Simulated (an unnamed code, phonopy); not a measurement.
# Yb (Fm-3m): phonons against volume, part 4 of 4

Aim: how the vibrations of Yb shift with volume, and the expansion that follows.

unnamed code; DFT PBE, scalar-relativistic, plane waves, PAW.

So far. Step 15 (Single point at a scaled cell, V/V0 1.05): The run ends at a pressure of -0.88 GPa. Step 16 (Phonons, V/V0 1.05): No mode is imaginary beyond numerical noise at the solved wavevectors.

**17. How the modes move with volume (continued)**

Volume series, by row:

```
 V/V0  V (Å³/atom)  pressure (GPa)  E - E0 (meV/atom)  gap (eV)  zero-point energy (meV/atom)  lowest on the path (cm⁻¹)  highest at Gamma without the LO-TO term (cm⁻¹)
 0.97        34.56           0.623              2.081         0                         11.93                          0                                               -
0.985         35.1           0.302              0.506         0                         11.76                          0                                               -
    1        35.63               0                  0         0                         11.59                          0                                               -
1.015        36.17          -0.284              0.497         0                         11.42                          0                                               -
 1.03         36.7          -0.549              1.932         0                         11.25                          0                                               -
 1.05        37.41          -0.876              5.195         0                         11.02                          0                                               -
```

Grüneisen at points, by row:

```
point  branch  frequency (cm⁻¹)  mode Grüneisen parameter
    X       1              70.6                      0.77
    X       3              92.5                      1.34
    U       1              62.7                      0.73
    U       2              75.9                      1.08
    U       3              86.5                      1.21
    K       1              62.7                      0.73
    K       2              75.9                      1.08
    K       3              86.5                      1.21
    L       1              45.6                      0.55
    L       3              85.9                      1.45
    W       1              63.2                      0.97
    W       2              82.3                      1.08
```

**18. Quasi-harmonic fit by phonopy**

This step gave:

```yaml
volume_expansion_coefficient_at_300_k: 57.06 1e-6/K
isothermal_bulk_modulus_at_300_k: 18.46 GPa
c_p_at_300_k: 25.17 J/mol-atom/K
grueneisen_parameter_at_300_k: 0.929
```

Table of energy (each curve on its own zero) by volume; values in meV/atom:

```
volume (Å³/atom)  static  F at 0 K  F at 300 K  F at 1300 K
           34.56    2.08      2.52        4.77         13.6
           35.10    0.51      0.77        2.17         7.65
           35.63       0      0.09        0.62         2.66
           36.17     0.5      0.42        0.06         -1.4
           36.70    1.93      1.69        0.41        -4.62
           37.41    5.19      4.72        2.19         -7.7
```

Phonopy-qha, vinet fit of F(V) at each temperature; no electronic free energy. Qha vinet, by row:

```
T (K)  fitted volume (Å³/atom)  alpha_V (1e-6/K)  B_T (GPa)  C_P (J/mol-atom/K)  Grueneisen
  100                    35.83             49.32      19.51               23.52      0.8929
  150                    35.92             52.63      19.26               24.44       0.907
  200                    36.02             54.42         19               24.81      0.9151
  250                    36.12             55.81      18.73               25.02       0.922
  300                    36.22             57.06      18.46               25.17      0.9286
  350                    36.33             58.29      18.19               25.29      0.9353
  400                    36.43             59.53      17.91               25.41       0.942
  450                    36.54             60.81      17.62               25.52      0.9489
  500                    36.66             62.15      17.33               25.62       0.956
  550                    36.77             63.54      17.04               25.73      0.9634
  600                    36.89             65.02      16.74               25.84       0.971
  650                    37.01             66.57      16.43               25.96      0.9789
```

Volume expansion coefficient, phonopy-qha, Vinet against temperature:

```
temperature (K)  volume expansion coefficient, phonopy-qha, Vinet (1e-6/K)
             75                                                       45.6
            100                                                       49.3
            125                                                       51.3
            150                                                       52.6
            175                                                       53.6
            200                                                       54.4
            225                                                       55.1
            250                                                       55.8
            275                                                       56.4
            300                                                       57.1
            325                                                       57.7
            350                                                       58.3
            375                                                       58.9
            400                                                       59.5
            425                                                       60.2
            450                                                       60.8
            475                                                       61.5
            500                                                       62.1
            525                                                       62.8
            550                                                       63.5
            575                                                       64.3
            600                                                       65.0
            625                                                       65.8
            650                                                       66.6
```

The fit gives a volume expansion of 57.1 × 10⁻⁶/K at 300 K.

**19. What came out**

| Quantity | Value |
| --- | --- |
| volume expansion coefficient at 300 K | 57.06 1e-6/K |
| isothermal bulk modulus at 300 K | 18.46 GPa |
| C_P at 300 K | 25.17 J/mol-atom/K |
| Grüneisen parameter at 300 K | 0.929 |
| mean mode Grüneisen parameter at 300 K | 0.895 |

**Reading.** Near room temperature Yb expands by 57.1 × 10⁻⁶/K in volume by PBE, with C_P = 25.2 J/(mol K) per mole of atoms and B_T = 18.5 GPa. The table stops at 650 K because beyond it the fitted volume comes within 1 % of the largest computed cell, where the fit loses its support. C_P at room temperature is 101 % of the classical 3R an atom. The heat-capacity-weighted Grüneisen parameter goes from 0.857 at 50 K to 0.896 at 800 K. Weighting γ by the density of states and each mode's heat capacity at 300 K, modes below 30 cm⁻¹ give about 1 % of the sum of γC that drives the expansion, those up to 60 cm⁻¹ 30 % and the rest 69 %. Among the labelled points γ is largest for branch 3 at L (85.9 cm⁻¹, 1.4) and smallest for branch 1 at L (45.6 cm⁻¹, 0.55). The program warned that a few bands missed the eigensolver's threshold in at least one of the runs.

Wall times in the study that this comes from, which may hold more runs than are used here (unnamed code, PBE, Yb, 1 atom, cutoff 420 eV), all on 4 threads of Arm Neoverse V1, shared host:

| run | k-mesh | q-mesh | runs | wall time |
| --- | --- | --- | --- | --- |
| SCF | 6×6×6 | – | 1 | 1 s |
| cell relaxation | 12×12×12 | – | 1 | 7.5 s |
| cell relaxation | 14×14×14 | – | 1 | 2.8 s |
| cell relaxation | 16×16×16 | – | 1 | 3.8 s |
| DFPT phonons | 16×16×16 | 4×4×4 | 6 | 5.2 to 5.9 min each |
| SCF | 16×16×16 | – | 5 | 1.4 to 1.7 s each |

[Logs are printed without paths, hosts, clocks, repeated set-up lines and the standing remarks that a program may print on its own settings, such as how far it seeks lower states.]

[Hosts, paths, dates, database ids (printed as entryN), source tags and the programs' standing remarks are cut or masked in the printed files.]

[A step with changed settings may run another functional than the one named; its input shows which.]

[Pressures of single members of a volume series are the stress at the run's cutoff; with an incomplete basis they can lie off −dE/dV of the same runs, and they are not shown converged.]
